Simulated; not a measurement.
# S_O in SrLaAlO4 (I4mm), charge −1, part 2 of 2

Wanted: the geometry of S_O at charge −1 in SrLaAlO4 (I4mm), and the states that it brings. We take a cell of 28 host atoms with 1 O taken out and 1 S put in.

Plane-wave PAW DFT, PBEsol; relaxation and single points of a defect supercell at fixed charge in a uniform background.

So far: Set-up; Relaxing the atoms, PBEsol.

## (3) Levels and charges at this geometry

Level of this step: plane-wave PAW DFT, PBEsol; single point of a charged defect supercell on the structure relaxed with PBEsol; PAW set soft_1.

The relaxed structure is kept and the sampling changed to a 2×2×2 shifted mesh. This run also reports how far each state near the gap is spread, and the spin density at the nuclei.

The sampling is now a 2×2×2 shifted mesh.

The input, qm1_M1.point/input.yaml:

```yaml
crystal:
  checkpoint: "../qm1_M1.relax.run"
  host: checkpoint
total_charge: -1
basis:
  ecutwfc: 420
  xc_grid: 2
hamiltonian:
  xc: pbesol
  pseudopotentials: { kind: paw, paw: { folder: soft_1 }, xc_functional: pbe }
kpoints:
  mp_grid: { grid: [2, 2, 2], shift: [0.5, 0.5, 0.5] }
magnetization:
  spin_polarized: true
  initial_magnetization: 1
  spin_locking: { lock_magnetization: hard }
scf:
  occupations: { method: fermi_dirac, width: 0.01 }
  max_iter: 100
output:
  forces: true
  eigenvalues: true
  charged_corrections:
    epsilon: [4.33, 4.33, 4.43]
    static_epsilon: [22.4, 22.4, 18.57]
    defect_position: [0.419419, 0.419419, 0.677677]
  eigenstates: { localisation: true }
  populations: true
  efg: {}
  band_densities: [{ bands: [v1, v1] }, { bands: [c1, c1] }]
  write_density: true
  write_potential: true
  volumetric_format: npy
  elf: true
checkpoint:
  read: "../qm1_M1.relax.run"
  write: "../qm1_M1.point.run"
  compress: false
  write_wavefunctions: false
  write_every: 100000
```

Run with:

```sh
$ dft run input.yaml --threads 4 --pin off --max-ram 15073MiB --backend cpu --events-out ev --progress --plain --runs-dir out
```

Numbers of over 12 decimals in the logs are rounded to 6 here.

The program printed:

```text
[...]
crystal.checkpoint: the structure is that of <dir>, a `relax` run, at its step 7: its result, under pbesol at a charge of -1 e; 28 atoms read, 0 with a starting moment; crystal.structure_sha256 for this input is
La: projections on atomic orbitals take those of the free atom [Kr 4d10] 4f0 5s2 5p6 5d1 6s2, of charge +0.00 (hamiltonian.pseudopotentials.projection_atoms); the dataset's partial waves leave at most 1.9e-5 of an orbital's norm unspanned inside its sphere
Sr, La: output.efg is read without spin–orbit coupling, which moves field gradients at and beside such atoms by some per cent and up to a factor of two; PAW files take it under magnetization.noncollinear and magnetization.spin_orbit
[...]
Crystal: 28 atoms, lattice volume = 349.673 Å³
Basis set: ecut = 420 eV, 6833 PW (Γ), exchange–correlation on 108×108×96 points (8 copies of the dense FFT grid, shifted against one another)
Bands: 125, of which v1, the nominal top of the filled ones, is band 97 counted from 1 (96 counted from 0)
Symmetry: 1 space group operations
[...]
k-points: 4 of 8 (time reversal used)
[...]
Stability of the state it starts from, as read at its close in the collinear treatment: not read negative (Ritz values of 1 − χ₀K, real part plus size of imaginary part, from 1.1 to 1.5, by its mixing steps under no symmetry); [...]
Starting moments: Σ|m| = 1 μB on 28 of 28 sites; this step starts from the density that it was given
[...]
iter 1 solved again at ethr=1.92e-5 eV; its pass at ethr=3.10e-3 eV (dr2=3.71e-2 eV) is discarded
[...]
SCF iter  10: F=-50045.786936 eV  HF=-50045.786936 eV  |F-HF|=5.75e-10  |Δ(HF+E_count)|=  9.60e-10  Δρ=3.08e-7 (↑3.07e-7 ↓3.08e-7)  dr2=9.25e-10  dr2_m=4.44e-11  M=1.000 μB ∫|m|=1.093 μB  ethr=1.55e-12  ⟨swp⟩=8.5  Hψ=5587  notcnv=0
SCF 1 converged in 10 iterations: F = -50045.786936 eV  dr2 = 9.25e-10
[...]
SCF converged after 10 iterations
[...]
Magnetization: 1.0000 μB (97.0000 up, 96.0000 down)
Absolute magnetization: 1.0967 μB (∫|ρ↑−ρ↓|, with the PAW one-centre terms)
[...]
Per-site moments (μB) at R_I (Å): [(0.00274528, 0.994355), (0.065997, 0.975038), (-1.372803405602723e-5, 0.764590), [... 25 left out ...]
Free energy (F): -50045.786936 eV
[...]
Internal energy: -50045.786936 eV  (E = F + TS)
E sigma→0 (E₀):  -50045.786936 eV
Fermi energy:    13.758627 (↑ 14.172230, ↓ 12.163328) eV
[...]
--- Forces (eV/Å), atoms counted from 1 ---
  atom   1  Sr     0.03156423    -0.03146191     0.21752349
  atom   2  La    -0.12348109     0.12385294    -0.13903495
  [... 1 atom left out ...]
  atom   4  S      0.11061711    -0.11022447     0.42538330
  [... 1 atom left out ...]
  atom   6  O     -0.05721524    -0.01119919    -0.15918919
  [... 2 atoms left out ...]
  atom   9  La    -0.06277888     0.13179467    -0.11408538
  [... 3 atoms left out ...]
  atom  13  O     -0.00390317    -0.02667921    -0.08121994
  [... 2 atoms left out ...]
  atom  16  La    -0.13175359     0.06365424    -0.11400973
  [... 4 atoms left out ...]
  atom  21  O      0.02703168     0.00339997    -0.08150742
  [... 1 atom left out ...]
  atom  23  La    -0.08104642     0.08075738    -0.10749038
  atom  24  Al     0.02368510    -0.02310723    -0.02966231
  [... 4 atoms left out ...]
  max |Σ_I F_I| component: 1.07e-5 eV/Å
--- PAW observables at the nuclei: V_zz in 10²¹ V/m², potentials from the cell's mean, atoms counted from 1 ---
  atom   1  Sr V_zz =    -6.169080   η = 0.1172   by run symmetry: allowed
            electrostatic potential = -5515.823930 V   contact ρ = 413727.224767 e/Å³   contact ρ_s (e/Å³): all electrons -0.029531, valence -0.029944
  atom   2  La V_zz =    -9.690387   η = 0.2455   by run symmetry: allowed
[...]
atom   4  S  V_zz =    -1.456466   η = 0.1572   by run symmetry: allowed
[...]
atom   6  O  V_zz =    +3.707838   η = 0.2478   by run symmetry: allowed
[...]
atom   9  La V_zz =   -11.378118   η = 0.3655   by run symmetry: allowed
[...]
atom  13  O  V_zz =    +3.265334   η = 0.1997   by run symmetry: allowed
[...]
atom  16  La V_zz =   -11.393668   η = 0.3643   by run symmetry: allowed
[...]
atom  21  O  V_zz =    +3.265361   η = 0.1995   by run symmetry: allowed
[...]
atom  23  La V_zz =   -12.227882   η = 0.3448   by run symmetry: allowed
[...]
atom  24  Al V_zz =    +0.584116   η = 0.1445   by run symmetry: allowed
[...]
F Makov-Payne    = n/a  (the rows are of the electrons' constant alone; dft place-levels tells what screens the charge)
[...]
--- Band table (eV; the first three rows and the last of 8) ---
[...]
[... further k-points left out ...]
--- Löwdin populations: 28 sites ---
  site symbol       q [e]    m [muB]
     0     Sr      8.1531     0.0010
     1     La     10.4798     0.2428
  [... 1 atom left out ...]
     3      S      6.2017    -0.0104
  [... 1 atom left out ...]
     5      O      6.8413     0.0061
  [... 2 atoms left out ...]
     8     La     10.4578     0.2212
  [... 3 atoms left out ...]
    12      O      6.8231     0.0061
  [... 2 atoms left out ...]
    15     La     10.4579     0.2211
  [... 4 atoms left out ...]
    20      O      6.8231     0.0061
  [... 1 atom left out ...]
    22     La     10.4504     0.2158
    23     Al      2.1039    -0.0002
  [... 4 atoms left out ...]
  spilling = 0.009619 (of n_electrons = 193.000000)
--- Band densities, each state counted as filled ---
  window                                       electrons  max residual (eV)  cut levels
  bands: [v1, v1]                    1.000000 + 1.000000             3.4e-4           0
  bands: [c1, c1]                    1.000000 + 1.000000             4.4e-4           0
```

Run time: 36 s. Hardware: 4 threads of Arm Neoverse V1, shared host; peak memory 1.3 GiB; 2.3 min of CPU time.

Under PBEsol at a 2×2×2 shifted mesh the largest force component on this structure is 0.43 eV/Å, so it isn't at rest in these settings.

States next to the filling edge at the first k-point, on the run's own zero (eigenstates.tsv). The participation number counts the atoms that a state is spread over, of 28; bands count from 0.

```
spin  band  energy (eV)  occupation  participation  largest share on  share
down    90        9.880        1.00           12.5               O12   0.13
down    91        9.989        1.00           10.0                S4   0.24
down    92        9.998        1.00           13.4               O13   0.13
down    93       10.030        1.00           14.7               O13   0.08
down    94       10.274        1.00            9.2                S4   0.28
down    95       10.287        1.00            9.5                S4   0.25
down    96       13.847        0.00           11.8               La2   0.13
down    97       14.887        0.00            7.5               La2   0.19
down    98       15.013        0.00            6.1               La2   0.31
down    99       15.116        0.00            5.6               La2   0.37
down   100       15.225        0.00            7.1               La9   0.21
  up    91        9.966        1.00           11.0                S4   0.21
  up    92        9.988        1.00           13.5               O13   0.13
  up    93       10.023        1.00           14.6               O13   0.09
  up    94       10.242        1.00           10.1                S4   0.26
  up    95       10.275        1.00            9.5                S4   0.25
  up    96       13.525        1.00           11.8               La2   0.13
  up    97       14.679        0.00            8.0               La2   0.19
  up    98       14.846        0.00            6.9               La2   0.27
  up    99       15.044        0.00            6.4               La2   0.33
  up   100       15.092        0.00            7.3               La9   0.20
  up   101       15.226        0.00            6.2               La2   0.31
```

Under PBEsol at the first k-point of a 2×2×2 shifted mesh, the highest filled state is spin up, spread over 12 of 28 atoms, and the lowest empty one, 0.32 eV above it, is spin down, spread over 12 of 28 atoms.

Löwdin populations of the atoms near the centre, and their excess over far atoms of the same element, which can also hold differences between inequivalent host sites (the log counts sites from 0):

```csv
atom,distance from the centre (Å),electrons,excess
S4,0.20,6.202,-
Al24,2.20,2.104,0.067
Sr1,2.72,8.153,-0.003
La16,2.72,10.458,-
La2,2.73,10.480,-
La9,2.74,10.458,-
La23,2.74,10.450,-
O21,2.75,6.823,0.041
```

The largest moments in the atoms' spheres: La2 0.07, La9 0.06, La16 0.06, La23 0.06, O11 -0.01, O18 -0.01 μB.

Isotropic hyperfine couplings from the contact spin densities (Fermi contact term with core polarisation, no dipolar part), the largest:

```csv
atom,isotope,distance from the centre (Å),contact spin density (e/Å³),A (MHz)
La2,139La,2.73,-0.452,-42.7
La9,139La,2.74,-0.396,-37.3
La16,139La,2.72,-0.396,-37.3
La23,139La,2.74,-0.391,-36.9
S4,33S,0.20,-0.177,-9.0
O6,17O,2.76,0.0796,-7.1
O7,17O,2.76,0.0796,-7.1
O21,17O,2.75,0.0706,-6.3
O13,17O,2.75,0.0706,-6.3
O14,17O,4.62,0.0537,-4.8
```

Spin density in the ab plane at fractional z = 0.678, through the centre, with atoms of La and S and O within 0.45 Å of it.

Ten even steps from '_' (-1.58 × 1e-2 e/Å³) to '@' (3.96 × 1e-2 e/Å³), each cell a mean:
```
::--++****==--::....::--==++**++==::..__..
::==++****==--..____..--==++**++==::..____
::--++##**==--::....::--==++**++--::::....
::--++%%##==--::----::::--**%%**--::::--::
----==%%##------====------**%%++------====
**++==##**++****++++++**++++##==++**++++++
%%@@##%%%%@@@@##****##@@@@%%%%##%%%%******
****++%%****####******##****%%++****++++++
==--==@@##--==++++++++==--**@@++----======
::--++@@%%==::--====--::==##@@**--::------
::--++####++--::----::--++####++--::::..::
::--++****++==--::::--==******++==::..__..
::--++**##++==--::::--==******++==--..__..
::--++####++--::----::--++####**--::::..::
----++@@%%==::--====--::==##@@**----------
==--==@@##--==++**++++==--**@@++--========
####**%%####%%####**##%%##**%%**####******
%%@@##@@%%@@@@##****##@@@@##%%##%%%%******
++++==##**==++++++++++++==++##====++++++++
----++@@##----------------**@@++------==--
::--**%%##==--::::::::--==**%%**--::::::::
```
Columns run along a (7.5 Å), rows up along b (7.5 Å). Atoms in or near the plane, at fractional coordinates: La at (0.17, 0.17), S at (0.41, 0.41), La at (0.17, 0.69), O at (0.42, 0.92), La at (0.69, 0.17), O at (0.92, 0.42), La at (0.69, 0.69), O at (0.92, 0.92).

ELF in the ab plane at fractional z = 0.678, through the centre, with atoms of La and S and O within 0.45 Å of it. It is the smooth field of the valence electrons, not physical close to the nuclei.

Ten even steps from '_' (0.06) to '@' (0.83), each cell a mean:
```
%%--______..**@@%%##@@**..______--%%@@##%%
@@++______::##@@**++@@%%::______==@@%%==##
%%--........++@@%%%%@@**........::##@@%%@@
--::++####--::**%%@@**::::**##++::--##@@%%
..**@@@@@@%%--..====..::##@@@@@@##::::==::
==@@%%++**@@##..______**@@##++##@@++______
**@@**..--@@%%::____..##@@++__++@@##..____
++@@%%++**@@**::::::..**@@##++##@@**..____
..**@@@@@@%%----****----##@@@@@@##::..::..
::..++##**----##@@@@%%==--**##**::::**%%##
##::__....--%%@@####@@%%--....__..##@@@@@@
@@++____..**@@%%....##@@**::____==@@%%++##
@@==____..**@@%%::..%%@@**..____==%%%%**%%
**::..::::--##@@%%%%@@##--::::....**@@@@@@
::::**%%##==--##@@@@##----##%%##--::++##**
::##@@@@@@%%==--++**----%%@@@@@@%%--......
**@@##--++@@##::......**@@**--**@@**..____
**@@**__--@@%%::____..##@@++..++@@##..____
==@@%%**##@@**..__..__++@@%%**%%@@++..____
..++@@@@@@##::::++++::..**@@@@@@**::--++--
==..==**++::::##@@@@##::..==**==..==%%@@%%
```
Columns run along a (7.5 Å), rows up along b (7.5 Å). Atoms in or near the plane, at fractional coordinates: La at (0.17, 0.17), S at (0.41, 0.41), La at (0.17, 0.69), O at (0.42, 0.92), La at (0.69, 0.17), O at (0.92, 0.42), La at (0.69, 0.69), O at (0.92, 0.92).

Electrostatic potential energy in the ab plane at fractional z = 0.678, through the centre, with atoms of La and S and O within 0.45 Å of it. With pseudopotentials it is smooth inside the atoms' cores, unlike the true potential.

Ten even steps from '0' (-29 eV) to '9' (14 eV), each cell a mean:
```
899999951049999998201
699999940039999997100
899889962159998998312
987668998899866689878
862114799998521258999
730211689996202027999
721530589986125116899
730211689996202027999
862114799998521258999
987667887788866689999
999999841148999999524
799999710017999997100
799999710017999998201
999889851148988899645
986557887788765679999
851003799997410148999
720310589996113116899
611530589996125216899
730101699997201027999
863125899998632368999
987678997799877789868
```
Columns run along a (7.5 Å; values clipped at the 3rd and 97th percentile), rows up along b (7.5 Å). Atoms in or near the plane, at fractional coordinates: La at (0.17, 0.17), S at (0.41, 0.41), La at (0.17, 0.69), O at (0.42, 0.92), La at (0.69, 0.17), O at (0.92, 0.42), La at (0.69, 0.69), O at (0.92, 0.92).

## (4) A series in cutoff

The input, qm1_M1.s0/input.yaml:

```yaml
crystal:
  checkpoint: "../qm1_M1.relax.run"
  host: checkpoint
total_charge: -1
basis:
  ecutwfc: 250
  xc_grid: 2
hamiltonian:
  xc: pbesol
  pseudopotentials: { kind: paw, paw: { folder: soft_1 }, xc_functional: pbe }
kpoints:
  mp_grid: { grid: [2, 2, 2], shift: [0.5, 0.5, 0.5] }
magnetization:
  spin_polarized: true
  initial_magnetization: 1
  spin_locking: { lock_magnetization: hard }
scf:
  occupations: { method: fermi_dirac, width: 0.01 }
  max_iter: 100
output:
  forces: true
  eigenvalues: true
  charged_corrections:
    epsilon: [4.33, 4.33, 4.43]
    static_epsilon: [22.4, 22.4, 18.57]
    defect_position: [0.419419, 0.419419, 0.677677]
checkpoint:
  write: "../qm1_M1.s0.run"
  compress: false
  write_wavefunctions: false
  write_every: 100000
```

Single points on the same structure, on Arm Neoverse V1, shared host:

```csv
setting,threads,energy less the last (eV),largest force (eV/Å),SCF cycles,time,peak memory (GiB)
250,4,22.6908,0.545,16,20 s,0.81
300,4,5.2921,0.426,13,21 s,0.96
350,4,1.0325,0.432,13,25 s,1.1
460,4,0.0129,0.425,13,38 s,1.4
600,4,0.0022,0.425,13,51 s,1.9
700,4,0.0000,0.425,13,61 s,2.3
```

From the caveats of place-levels on the PBEsol run of this state at a 2×2×2 shifted mesh, each cut to its opening words:

- charge −1 (1 μB): it parts from the run at its places by a charge that spreads by about 2.8 Å along one vector (1.2 Å or more is wide), by its potential at epsilon [4.33, 4.33, [...]
- charge −1 (1 μB): a band-filling correction moves a carrier to the host's band edge, which changes its energy by -0.433 eV
- charge −1 (1 μB): its alignment with the host at atomic sites is doubtful: the mean over the far sites moves by +0.0572 eV from their farther parts to their nearer, more than [...]
- charge −1 (1 μB): its sublattices stand up to 0.0426 Å off the host's, which by the two runs' forces adds about -0.04 eV to its energy against the host's, and moves the band [...]

## (5) Summary of results

```
charge                                                                 : −1
total moment                                                           : 1.00 μB, locked in the input
energy gained in the first finished relaxation of this state as set up : 1.69 eV, from the randomly displaced start
largest displacement from the ideal sites                              : 0.28 Å
neighbours of S4                                                       : Al 2.40, Sr 2.52, La 2.74, La 2.75, La 2.75, La 2.78 Å
move of S4 off its site                                                : 0.20 Å
highest filled state at the first k-point                              : spin up, spread over 12 of 28 atoms
lowest empty state at the first k-point                                : 0.32 eV above it, spin down, spread over 12 of 28 atoms
```

What this shows: At charge −1 the cell relaxes by 1.69 eV from its start (a figure that depends in part on that start) in its first finished relaxation; after the last one (PBEsol) atoms stand up to 0.28 Å from the ideal sites; at the first k-point the highest filled state is spread over 12 of 28 atoms and the lowest empty one lies 0.32 eV above it. place-levels (PBEsol) holds charge −1 at 1 μB, and puts (0/−1) at 3.12 eV (with band filling) above the valence top, with a gap of 3.04 eV. The energy fell by 1.687 eV from the randomly displaced start; against the sites as typed, Sr1 ends farthest off, by 0.28 Å, once the mean shift is taken out. Against a neutral run at the same places, place-levels reads the difference in charge as wide (2.76 Å where it is widest against the cell, wide from 1.24 Å); the carrier so read can be that of either run. Under PBEsol at a 2×2×2 shifted mesh, the place-levels run that reads this state adds a band-filling term of -0.43 eV, which it does where it finds carriers beyond a band edge of the host. Under PBEsol the spin or a carrier reads as spread out; as far as it is, those hyperfine couplings shrink as the cell grows and aren't those of a centre alone. Limits: the images are only 6.8 Å apart; PBEsol makes the gap too small and tends to spread out bound carriers; spin–orbit coupling, which can matter with heavy atoms, is left out; force components of up to 0.43 eV/Å remain in a run at the final settings.

[Logs are printed without paths, hosts, clocks, repeated set-up lines and the standing remarks that a program may print on its own settings, such as how far it seeks lower states.]

[Hosts, paths, dates, database ids (printed as entryN), source tags and the programs' standing remarks are cut or masked in the printed files.]

[A defect's name tells the site on which it was built; relaxed atoms can leave that site.]

[For some hosts the program warned that the k-mesh of the response run may be too coarse for force constants and the static dielectric constant; such warnings are not shown here.]
